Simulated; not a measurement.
## V_K (site 2) in K3YF6 (P2_1/c), charge 0

Wanted: the geometry of V_K (site 2) at charge 0 in K3YF6 (P2_1/c), and the states that it brings. We take a cell of 60 host atoms with 1 K taken out.

Method: plane-wave PAW DFT, PBEsol; relaxation and single points of a defect supercell.

**1. Starting point**

The cell holds 59 atoms: 17 K, 6 Y and 36 F. Its edges and angles: a = 14.166 Å, b = 9.071 Å, c = 10.839 Å, α = 67.1°, β = 120.0°, γ = 106.3°. It derives from K3YF6 (space group P2_1/c). Nearest the centre at fractional (0.425, 0.128, 0.742): F34 at 2.62 Å, F54 at 2.64 Å, F37 at 2.64 Å, F31 at 2.67 Å, F40 at 2.83 Å, F58 at 3.01 Å, F49 at 3.11 Å, F43 at 3.47 Å.

Structure file:

```xyz
59
Lattice="12.5641 6.5432 -0.0336 -6.2821 6.5432 0.0168 -6.0781 0.0000 8.9747" Properties=species:S:1:pos:R:3 pbc="T T T"
K    -9.1487    6.8906    6.8140
K    -2.8666    6.8906    6.7972
K     3.4154    6.8906    6.7804
K    -6.2504    3.6190    6.6648
K     0.0316   10.1622    6.6480
K    -3.2114    6.1959    2.1775
K     3.0706    6.1959    2.1607
K     9.3527    6.1959    2.1439
K     0.1724    2.9243    2.3099
K     0.1724    9.4675    2.3099
K     6.4544    9.4675    2.2931
K    -6.1801    6.5432    4.4957
K     0.1020    6.5432    4.4789
K     6.3841    6.5432    4.4621
K    -3.1410    3.2716    0.0084
K     3.1410    3.2716   -0.0084
K     3.1410    9.8149   -0.0084
Y    -3.0390    3.2716    4.4873
Y     3.2430    3.2716    4.4705
Y     3.2430    9.8149    4.4705
Y     0.0000    0.0000    0.0000
Y     0.0000    6.5432    0.0000
Y     6.2821    6.5432   -0.0168
F    -0.7092    0.4224    2.0048
F    -0.7092    6.9657    2.0048
F     5.5728    6.9657    1.9880
F    -2.3298    3.6941    2.4825
F     3.9522    3.6941    2.4658
F     3.9522   10.2373    2.4658
F    -5.3688    6.1208    6.9699
F     0.9132    6.1208    6.9531
F     0.9132   12.6641    6.9531
F    -3.7482    2.8492    6.4921
F    -3.7482    9.3924    6.4921
F     2.5338    9.3924    6.4753
F    -7.1741    1.7454    8.2812
F    -7.1741    8.2887    8.2812
F    -0.8920    8.2887    8.2644
F    -8.2251    5.0171    5.1976
F    -1.9430    5.0171    5.1808
F     4.3390    5.0171    5.1640
F     1.0960    4.7978    0.6935
F     7.3781    4.7978    0.6767
F     7.3781   11.3411    0.6767
F    -4.1350    8.0694    3.7938
F     2.1470    8.0694    3.7771
F     8.4291    8.0694    3.7603
F    -4.7985    4.4427    4.0430
F     1.4836    4.4427    4.0262
F     1.4836   10.9860    4.0262
F     1.7594    1.1711    0.4443
F     1.7594    7.7143    0.4443
F     8.0415    7.7143    0.4275
F    -1.2796    2.1005    4.9317
F    -1.2796    8.6438    4.9317
F     5.0025    8.6438    4.9149
F    -7.8375    5.3722    8.5303
F    -1.5554    5.3722    8.5135
F    -1.5554   11.9154    8.5135
```

Known beforehand: the electronic dielectric constant, (2.04, 2.03, 2.02), and the static one, principal values (6.99, 8.32, 23.13), computed on the host (DFPT, PBEsol).

The cell's shortest repeat is 9.1 Å.

The total moment is held at 1 μB.

**2. Geometry, PBEsol**

Each atom starts 0.05 Å or so off its site in a random direction. Forces are taken at one point at (¼, ¼, ¼). The electron count is odd, so at least one spin is unpaired; this run locks the moment at 1 μB.

A first try with fixed occupations did not converge (80 cycles in all, 68 s). This run has a Fermi–Dirac width of 0.01 eV.

File q0_M1.relax_smeared/input.yaml:

```yaml
crystal:
  lattice:
    - [12.56411558, 6.54324948, -0.03358046]
    - [-6.28205779, 6.54324948, 0.01679023]
    - [-6.07805911, 0.0, 8.9746594]
  atoms:
    - { symbol: K, position: [0.11001549, 0.94307041, 0.75789409] }
    - { symbol: K, position: [0.44334882, 0.60973708, 0.75789409] }
    - { symbol: K, position: [0.77668215, 0.27640374, 0.75789409] }
    - { symbol: K, position: [0.09204178, 0.46104412, 0.74210591] }
    - { symbol: K, position: [0.42537511, 0.12771078, 0.74210591] }
    - { symbol: K, position: [0.75870844, 0.79437745, 0.74210591] }
    - { symbol: K, position: [0.22331785, 0.72359626, 0.24210591] }
    - { symbol: K, position: [0.55665118, 0.39026292, 0.24210591] }
    - { symbol: K, position: [0.88998451, 0.05692959, 0.24210591] }
    - { symbol: K, position: [0.24129156, 0.20562255, 0.25789409] }
    - { symbol: K, position: [0.57462489, 0.87228922, 0.25789409] }
    - { symbol: K, position: [0.90795822, 0.53895588, 0.25789409] }
    - { symbol: K, position: [0.16666667, 0.83333333, 0.5] }
    - { symbol: K, position: [0.5, 0.5, 0.5] }
    - { symbol: K, position: [0.83333333, 0.16666667, 0.5] }
    - { symbol: K, position: [0.0, 0.5, 0.0] }
    - { symbol: K, position: [0.33333333, 0.16666667, 0.0] }
    - { symbol: K, position: [0.66666667, 0.83333333, 0.0] }
    - { symbol: "Y", position: [0.16666667, 0.33333333, 0.5] }
    - { symbol: "Y", position: [0.5, 0.0, 0.5] }
    - { symbol: "Y", position: [0.83333333, 0.66666667, 0.5] }
    - { symbol: "Y", position: [0.0, 0.0, 0.0] }
    - { symbol: "Y", position: [0.33333333, 0.66666667, 0.0] }
    - { symbol: "Y", position: [0.66666667, 0.33333333, 0.0] }
    - { symbol: F, position: [0.05599395, 0.00856767, 0.22357624] }
    - { symbol: F, position: [0.38932728, 0.67523434, 0.22357624] }
    - { symbol: F, position: [0.72266062, 0.341901, 0.22357624] }
    - { symbol: F, position: [0.1537138, 0.41084782, 0.27642376] }
    - { symbol: F, position: [0.48704713, 0.07751449, 0.27642376] }
    - { symbol: F, position: [0.82038046, 0.74418116, 0.27642376] }
    - { symbol: F, position: [0.27733938, 0.658099, 0.77642376] }
    - { symbol: F, position: [0.61067272, 0.32476566, 0.77642376] }
    - { symbol: F, position: [0.94400605, 0.99143233, 0.77642376] }
    - { symbol: F, position: [0.17961954, 0.25581884, 0.72357624] }
    - { symbol: F, position: [0.51295287, 0.92248551, 0.72357624] }
    - { symbol: F, position: [0.8462862, 0.58915218, 0.72357624] }
    - { symbol: F, position: [0.00569219, 0.26106281, 0.92226155] }
    - { symbol: F, position: [0.33902552, 0.92772948, 0.92226155] }
    - { symbol: F, position: [0.67235886, 0.59439615, 0.92226155] }
    - { symbol: F, position: [0.00547781, 0.76127719, 0.57773845] }
    - { symbol: F, position: [0.33881114, 0.42794386, 0.57773845] }
    - { symbol: F, position: [0.67214448, 0.09461053, 0.57773845] }
    - { symbol: F, position: [0.32764114, 0.40560385, 0.07773845] }
    - { symbol: F, position: [0.66097447, 0.07227052, 0.07773845] }
    - { symbol: F, position: [0.99430781, 0.73893719, 0.07773845] }
    - { symbol: F, position: [0.32785552, 0.90538947, 0.42226155] }
    - { symbol: F, position: [0.66118886, 0.57205614, 0.42226155] }
    - { symbol: F, position: [0.99452219, 0.23872281, 0.42226155] }
    - { symbol: F, position: [0.11680305, 0.56217338, 0.44987684] }
    - { symbol: F, position: [0.45013638, 0.22884005, 0.44987684] }
    - { symbol: F, position: [0.78346972, 0.89550672, 0.44987684] }
    - { symbol: F, position: [0.16918124, 0.00979519, 0.05012316] }
    - { symbol: F, position: [0.50251457, 0.67646186, 0.05012316] }
    - { symbol: F, position: [0.83584791, 0.34312853, 0.05012316] }
    - { symbol: F, position: [0.21653028, 0.10449328, 0.55012316] }
    - { symbol: F, position: [0.54986362, 0.77115995, 0.55012316] }
    - { symbol: F, position: [0.88319695, 0.43782662, 0.55012316] }
    - { symbol: F, position: [0.16415209, 0.65687147, 0.94987684] }
    - { symbol: F, position: [0.49748543, 0.32353814, 0.94987684] }
    - { symbol: F, position: [0.83081876, 0.99020481, 0.94987684] }
  supercell: [1, 1, 1]
  defects: [{ vacancy: 4 }]
basis:
  ecutwfc: 420
  xc_grid: 2
hamiltonian:
  xc: pbesol
kpoints:
  mp_grid: { grid: [1, 1, 1], shift: [0.25, 0.25, 0.25] }
magnetization:
  spin_polarized: true
  initial_magnetization: 1
  spin_locking: { lock_magnetization: hard }
scf:
  occupations: { method: fermi_dirac, width: 0.01 }
  max_iter: 80
output:
  forces: true
  charged_corrections:
    epsilon: [2.04, 2.03, 2.02]
    static_epsilon: [[8.87, 0.0, -5.17], [0.0, 8.32, 0.0], [-5.17, 0.0, 21.25]]
relax:
  f_tol: 0.02
  max_steps: 80
  random_displacement: { amplitude: 0.05, seed: 9683 }
checkpoint:
  write: "../q0_M1.relax_smeared.run"
  compress: false
  write_wavefunctions: true
  write_every: 100000
```

Run with:

```console
> dft run input.yaml --threads 4 --pin off --max-ram 7536MiB --backend cpu --events-out ev --progress --plain --runs-dir out
```

Numbers of over 12 decimals in the logs are rounded to 6 here.

Output:

```text
[... repeated set-up lines and file paths are left out, and long positions are rounded to six places ...]
Engine: dft, x86_64-unknown-linux-gnu
Pseudopotentials: kind: paw
Pseudopotential: K, paw, valence charge 9, recommended cutoff 420 eV (normal), K.paw
Pseudopotential: Y, paw, valence charge 11, recommended cutoff 420 eV (normal), Y.paw
Pseudopotential: F, paw, valence charge 7, recommended cutoff 420 eV (normal), F.paw
Functional definition: PBEsol
  exchange = pbesol_x
  correlation = pbesol_c
Crystal: 59 atoms, lattice volume = 1104.709 Å³
Basis set: ecut = 420 eV, 21597 PW (Γ), exchange–correlation on 192×128×150 points (8 copies of the dense FFT grid, shifted against one another)
Bands: 295, of which v1, the nominal top of the filled ones, is band 236 counted from 1 (235 counted from 0)
Symmetry: 1 space group operations
k-points: 1
Non-local potential: K, projectors of the file, l = 0: 3, l = 1: 2, l = 2: 2
Non-local potential: Y, projectors of the file, l = 0: 3, l = 1: 2, l = 2: 2, l = 3: 1
Non-local potential: F, projectors of the file, l = 0: 2, l = 1: 2, l = 2: 1
PAW form: soft (Blöchl's): semilocal exchange-correlation on the pseudo side does not see the compensation charge
PAW frozen core: K, regenerated for the run's functional, and the local potential with it (the file was generated under x = pbe(κ = 0.804, μ = 0.219515), c = pbe(β = 0.066725))
PAW frozen core: Y, regenerated for the run's functional, and the local potential with it (the file was generated under x = pbe(κ = 0.804, μ = 0.219515), c = pbe(β = 0.066725))
PAW frozen core: F, regenerated for the run's functional, and the local potential with it (the file was generated under x = pbe(κ = 0.804, μ = 0.219515), c = pbe(β = 0.066725))
PAW one-centre angular grid: K, 110 points (default); XC on 64 Gauss nodes
PAW one-centre angular grid: Y, 590 points (default); XC on 64 Gauss nodes
PAW one-centre angular grid: F, 110 points (default); XC on 64 Gauss nodes
Initial density: superposition of atomic densities (chi_scale 0.1, normalization cell, long waves kept (reshape's long-wave potential 0.58 eV rms))
Starting moments: Σ|m| = 1 μB on 59 of 59 sites
Initial wavefunctions: pseudopotential atomic-orbital guess
Functional: x = pbesol(κ = 0.804, μ = 0.123457), c = pbesol(β = 0.046)
SCF iter   1: F=—  HF=-77520.730535 eV  |F-HF|=—  |Δ(HF+E_count)|=         —  Δρ=7.56e-2 (↑7.39e-2 ↓7.56e-2)  dr2=2.24e2  dr2_m=1.84e-1  M=1.000 μB ∫|m|=1.040 μB  β_m=0.30  ethr=3.10e-3  ⟨swp⟩=6.0  Hψ=2282  notcnv=0  defer=80
preconditioner: auto → Kerker (q_TF=auto, 2.367 Å⁻¹)  [metal: Δε(μ)=0.006 eV  Ē_g=14.134 eV  σ=0.010 eV  W_gap=0.15  n_scr=250 (ndim 8)  ℏωp=22.0 eV  f_vac=0.023  D(μ)=55.35/eV (n_scr^D=510)]
spin=Collinear: Kerker preconditioning applied to the charge; magnetization (m = ρ↑ − ρ↓) channel mixes plain (no charge-response kernel on spin).
SCF iter   2: F=—  HF=-77455.327187 eV  |F-HF|=—  |Δ(HF+E_count)|=    6.54e1  Δρ=3.18e-2 (↑3.03e-2 ↓3.18e-2)  dr2=6.14e1  dr2_m=1.49e-1  M=1.000 μB ∫|m|=1.046 μB  β_m=0.41  ethr=3.10e-3  ⟨swp⟩=3.0  Hψ=1122  notcnv=0  defer=108
SCF iter   3: F=—  HF=-77444.037110 eV  |F-HF|=—  |Δ(HF+E_count)|=    1.13e1  Δρ=1.31e-2 (↑1.28e-2 ↓1.31e-2)  dr2=1.50e1  dr2_m=4.93e-2  M=1.000 μB ∫|m|=1.056 μB  β_m=0.71  ethr=3.10e-3  ⟨swp⟩=3.5  Hψ=1118  notcnv=0  defer=105
SCF iter   4: F=—  HF=-77451.395498 eV  |F-HF|=—  |Δ(HF+E_count)|=    7.36e0  Δρ=5.01e-3 (↑5.01e-3 ↓4.90e-3)  dr2=3.07e0  dr2_m=1.64e-3  M=1.000 μB ∫|m|=1.086 μB  β_m=0.85  ethr=3.10e-3  ⟨swp⟩=3.5  Hψ=1117  notcnv=0  defer=102
SCF iter   5: F=—  HF=-77451.177567 eV  |F-HF|=—  |Δ(HF+E_count)|=   2.18e-1  Δρ=4.17e-3 (↑4.17e-3 ↓3.79e-3)  dr2=1.58e0  dr2_m=4.84e-3  M=1.000 μB ∫|m|=1.085 μB  β_m=0.79  ethr=6.51e-4  ⟨swp⟩=4.0  Hψ=1034  notcnv=0  defer=102
SCF iter   6: F=—  HF=-77451.024049 eV  |F-HF|=—  |Δ(HF+E_count)|=   1.54e-1  Δρ=1.98e-3 (↑1.51e-3 ↓1.98e-3)  dr2=7.74e-1  dr2_m=6.35e-3  M=1.000 μB ∫|m|=1.090 μB  β_m=0.90  ethr=3.35e-4  ⟨swp⟩=4.0  Hψ=1034  notcnv=0  defer=102
SCF iter   7: F=—  HF=-77450.969891 eV  |F-HF|=—  |Δ(HF+E_count)|=         —  Δρ=1.08e-3 (↑1.05e-3 ↓1.08e-3)  dr2=4.10e-1  dr2_m=1.77e-3  M=1.000 μB ∫|m|=1.081 μB  β_m=0.90  ethr=1.64e-4  ⟨swp⟩=4.5  Hψ=704  notcnv=0  defer=105
SCF iter   8: F=—  HF=-77450.944778 eV  |F-HF|=—  |Δ(HF+E_count)|=   2.51e-2  Δρ=9.05e-4 (↑6.90e-4 ↓9.05e-4)  dr2=2.80e-1  dr2_m=1.49e-3  M=1.000 μB ∫|m|=1.078 μB  β_m=0.37  ethr=8.71e-5  ⟨swp⟩=5.0  Hψ=611  notcnv=0  defer=105
SCF iter   9: F=—  HF=-77450.907925 eV  |F-HF|=—  |Δ(HF+E_count)|=   3.69e-2  Δρ=6.77e-4 (↑5.41e-4 ↓6.77e-4)  dr2=1.22e-1  dr2_m=9.14e-4  M=1.000 μB ∫|m|=1.077 μB  β_m=0.70  ethr=5.95e-5  ⟨swp⟩=5.5  Hψ=670  notcnv=0  defer=105
SCF iter  10: F=—  HF=-77450.888490 eV  |F-HF|=—  |Δ(HF+E_count)|=   1.94e-2  Δρ=9.92e-4 (↑5.59e-4 ↓9.92e-4)  dr2=1.92e-2  dr2_m=1.69e-3  M=1.000 μB ∫|m|=1.078 μB  β_m=0.77  ethr=2.58e-5  ⟨swp⟩=8.5  Hψ=900  notcnv=0  defer=104
SCF iter  11: F=—  HF=-77450.890803 eV  |F-HF|=—  |Δ(HF+E_count)|=   2.31e-3  Δρ=6.13e-4 (↑3.05e-4 ↓6.13e-4)  dr2=4.37e-3  dr2_m=1.14e-3  M=1.000 μB ∫|m|=1.078 μB  β_m=0.88  ethr=4.09e-6  ⟨swp⟩=8.0  Hψ=1088  notcnv=0  defer=105
[...]
SCF iter  21: F=—  HF=-77450.891422 eV  |F-HF|=—  |Δ(HF+E_count)|=   1.25e-9  Δρ=6.86e-6 (↑1.84e-7 ↓6.86e-6)  dr2=5.96e-7  dr2_m=1.17e-7  M=1.000 μB ∫|m|=1.079 μB  β_m=0.69  ethr=4.36e-11  ⟨swp⟩=2.0  Hψ=815  notcnv=0
SCF iter  22: F=-77450.891422 eV  HF=-77450.891422 eV  |F-HF|=7.62e-8  |Δ(HF+E_count)|=   7.57e-9  Δρ=2.54e-6 (↑1.15e-7 ↓2.54e-6)  dr2=8.71e-8  dr2_m=1.57e-8  M=1.000 μB ∫|m|=1.079 μB  ethr=4.36e-11  ⟨swp⟩=1.0  Hψ=598  notcnv=0
SCF 1 converged in 22 iterations: F = -77450.891422 eV  dr2 = 8.71e-8
  greatest PAW one-centre occupation: 0.993 electrons in one spin orbital (limit 2), on the Y atom at site 21 (counted from 0), in its partial waves of l = 0
relax step   1: F+E_penalty+E_count = -77450.89142220 eV  Δ(F+E_penalty+E_count) = +0.000e0 eV  max|allowed force component| = 1.044e0 eV/Å  Δτ_max = 0.0000 Å  (22 SCF iters, dr2 threshold 1.00e-5 eV, accepted)
[...]
relax step   2: F+E_penalty+E_count = -77451.55459652 eV  Δ(F+E_penalty+E_count) = -6.632e-1 eV  max|allowed force component| = 3.636e-1 eV/Å  Δτ_max = 0.1987 Å  (13 SCF iters, dr2 threshold 6.82e-5 eV, accepted)
relax step   3: F+E_penalty+E_count = -77451.69400031 eV  Δ(F+E_penalty+E_count) = -1.394e-1 eV  max|allowed force component| = 2.105e-1 eV/Å  Δτ_max = 0.2000 Å  (14 SCF iters, dr2 threshold 8.26e-6 eV, accepted)
relax step   4: F+E_penalty+E_count = -77451.73149929 eV  Δ(F+E_penalty+E_count) = -3.750e-2 eV  max|allowed force component| = 5.757e-2 eV/Å  Δτ_max = 0.1028 Å  (13 SCF iters, dr2 threshold 5.37e-6 eV, accepted)
[...]
relax step   5: F+E_penalty+E_count = -77451.73409557 eV  Δ(F+E_penalty+E_count) = -2.596e-3 eV  max|allowed force component| = 1.910e-2 eV/Å  Δτ_max = 0.0514 Å  (14 SCF iters, accepted)
NSCF: frozen V_eff on 1 k-points
the band table was solved once a step of the walk had ended and its energy, with any forces and stress, was formed, with the checks that follow a solve (2370 applications of the Hamiltonian). They found nothing against the state; [...]
SCF converged after 14 iterations
Stability checked in part: among states of this total moment the steps that led to this state did not find it unstable. No probe was made; neither looks for a lower state of another moment (fixed_total_moment; see scf.lower_state_search)
Magnetization: 1.0000 μB (236.0000 up, 235.0000 down)
Absolute magnetization: 1.0818 μB (∫|ρ↑−ρ↓|, with the PAW one-centre terms)
Spin contamination: 0.0004 ħ² per cell (⟨S²⟩ above its minimum at these occupations)
Per-site moments (μB) at R_I (Å): [(-8.982947222279828e-5, 1.085938), (-3.256301843210493e-5, 1.055779), (-2.30884263907269e-5, 1.074950), [... 56 left out ...]
Free energy (F): -77451.734096 eV
Harris-Foulkes:  -77451.734096 eV  (|F-HF|=2.74e-9)
Internal energy: -77451.712310 eV  (E = F + TS)
E sigma→0 (E₀):  -77451.723203 eV
Entropy (-TS):   -0.021786 eV (-0.369 meV/atom)
Fermi energy:    0.608706 (↑ 4.208938, ↓ 0.608706) eV
--- Per-component energies (eV) ---
  E_band       = -4076.565092
  E_kinetic    = 13591.606610
  E_local      = -38413.768221  (includes V_loc(G=0)·N_el)
  E_nonlocal   = 3191.638897
  E_hartree    = 14198.656840
  E_xc         = -6153.793781
  E_vxc        = -7651.816201  (∫ρ·V_xc dr)
  E_paw        = -36559.077061  (= ΣΔE_a)
  E_vpaw       = -3191.613078  (= ΣTr[D̂ρ^β])
  E_aug_tail   = 0.073004  (compensation charges beyond the density's cutoff)
  E_ewald      = -27311.303217
  E_core_change = 4.254619  (= ΣΔE_core)
  E_smearing   = -0.021786  (= −TS)
  E_closure    = 0.000000  (closes the sum)
  Σ components = -77451.734096   (vs F -77451.734096, Δ=0.00e0)
--- Forces (eV/Å), atoms counted from 1 ---
  atom   1  K      0.00069439    -0.00140328     0.00118332
  atom   2  K     -0.00083711     0.00512487    -0.00061213
  [... 10 atoms left out ...]
  atom  13  K      0.00013401     0.00307629    -0.00331840
  [... 9 atoms left out ...]
  atom  23  Y      0.01910279     0.00299925     0.00336737
  [... 7 atoms left out ...]
  atom  31  F     -0.00776757    -0.00189248     0.00353580
  [... 2 atoms left out ...]
  atom  34  F     -0.00063579    -0.00270071     0.00156866
  [... 2 atoms left out ...]
  atom  37  F      0.00191746    -0.00111415    -0.00178716
  [... 2 atoms left out ...]
  atom  40  F      0.00042441    -0.00021636     0.00361234
  [... 2 atoms left out ...]
  atom  43  F     -0.00537290     0.00096029    -0.00525802
  [... 5 atoms left out ...]
  atom  49  F     -0.00360219    -0.00154609     0.00515229
  [... 4 atoms left out ...]
  atom  54  F      0.00218752     0.00257427     0.00120414
  [... 3 atoms left out ...]
  atom  58  F      0.00014757    -0.00180548    -0.00200379
  [... 1 atom left out ...]
  max |Σ_I F_I| component: 1.12e-5 eV/Å
--- Band table (eV) ---
  k-point 0 ↑: bands = ["-37.0411", "-37.0312", "-37.0297", "-37.0257", [... 287 left out ...] "11.5879", "11.6261", "11.6810", "11.6979"]
  k-point 0 ↓: bands = ["-37.0426", "-37.0328", "-37.0313", "-37.0262", [... 287 left out ...] "11.5911", "11.6299", "11.6843", "11.7012"]
--- Relaxed structure (5 steps of the walk, 5 accepted, 0 SCFs on fresh bases) ---
  F+E_penalty+E_count = -77451.73409557 eV   max|allowed force component| = 1.910e-2 eV/Å
  atoms:
    - { symbol: K, position: [0.110711, 0.942830, 0.754440] }
    - { symbol: K, position: [0.442443, 0.608066, 0.760432] }
    [... 10 atoms left out ...]
    - { symbol: K, position: [0.495439, 0.486115, 0.505518] }
    [... 9 atoms left out ...]
    - { symbol: Y, position: [0.666277, 0.328483, 0.004206] }
    [... 7 atoms left out ...]
    - { symbol: F, position: [0.621082, 0.345299, 0.778902] }
    [... 2 atoms left out ...]
    - { symbol: F, position: [0.534442, 0.898062, 0.723715] }
    [... 2 atoms left out ...]
    - { symbol: F, position: [0.324307, 0.913918, 0.933727] }
    [... 2 atoms left out ...]
    - { symbol: F, position: [0.324873, 0.478118, 0.545846] }
    [... 2 atoms left out ...]
    - { symbol: F, position: [0.668814, 0.069903, 0.091422] }
    [... 5 atoms left out ...]
    - { symbol: F, position: [0.454521, 0.238972, 0.422740] }
    [... 4 atoms left out ...]
    - { symbol: F, position: [0.195657, 0.103158, 0.536719] }
    [... 3 atoms left out ...]
    - { symbol: F, position: [0.506380, 0.345639, 0.970731] }
    [... 1 atom left out ...]
```

The job ended after 2.9 min (4 threads of Intel Xeon 6975P-C (Granite Rapids), shared host; peak memory 3.6 GiB; 11 min of CPU time).

Relaxation path:

```
step  energy less that of the first step (eV)  largest force component (eV/Å)
   1                                   0.0000                          1.0444
   2                                  -0.6632                          0.3636
   3                                  -0.8026                          0.2105
   4                                  -0.8401                          0.0576
   5                                  -0.8427                          0.0191
```

The atoms that moved most (Å, from the sites as typed, ahead of the random displacement, the mean shift of all atoms taken out):

```
atom      dx      dy      dz  length
 F40  -0.298   0.241  -0.279   0.474
 F34   0.421  -0.015   0.006   0.421
 F58  -0.156   0.207   0.193   0.323
 F49   0.155   0.099  -0.238   0.300
 F37  -0.170  -0.182   0.109   0.272
 F55   0.115   0.064  -0.218   0.255
 F54  -0.174  -0.141  -0.114   0.251
 F38   0.090   0.092   0.171   0.214
```

The largest force component ends at 0.0191 eV/Å, within the tolerance of 0.02 eV/Å. The energy fell by 0.84 eV, counted from the randomly displaced start.

Neighbours of the ideal centre at the end:

```
atom  distance (Å)
 F31         2.859
 F54         2.888
 F37         2.897
 F34         3.034
 F40         3.302
 F58         3.327
 F49         3.412
 K13         3.515
```

(Continued in part 2 of 2.)

[Logs are printed without paths, hosts, clocks, repeated set-up lines and the standing remarks that a program may print on its own settings, such as how far it seeks lower states.]

[Hosts, paths, dates, database ids (printed as entryN), source tags and the programs' standing remarks are cut or masked in the printed files.]

[A defect's name tells the site on which it was built; relaxed atoms can leave that site.]

[For some hosts the program warned that the k-mesh of the response run may be too coarse for force constants and the static dielectric constant; such warnings are not shown here.]
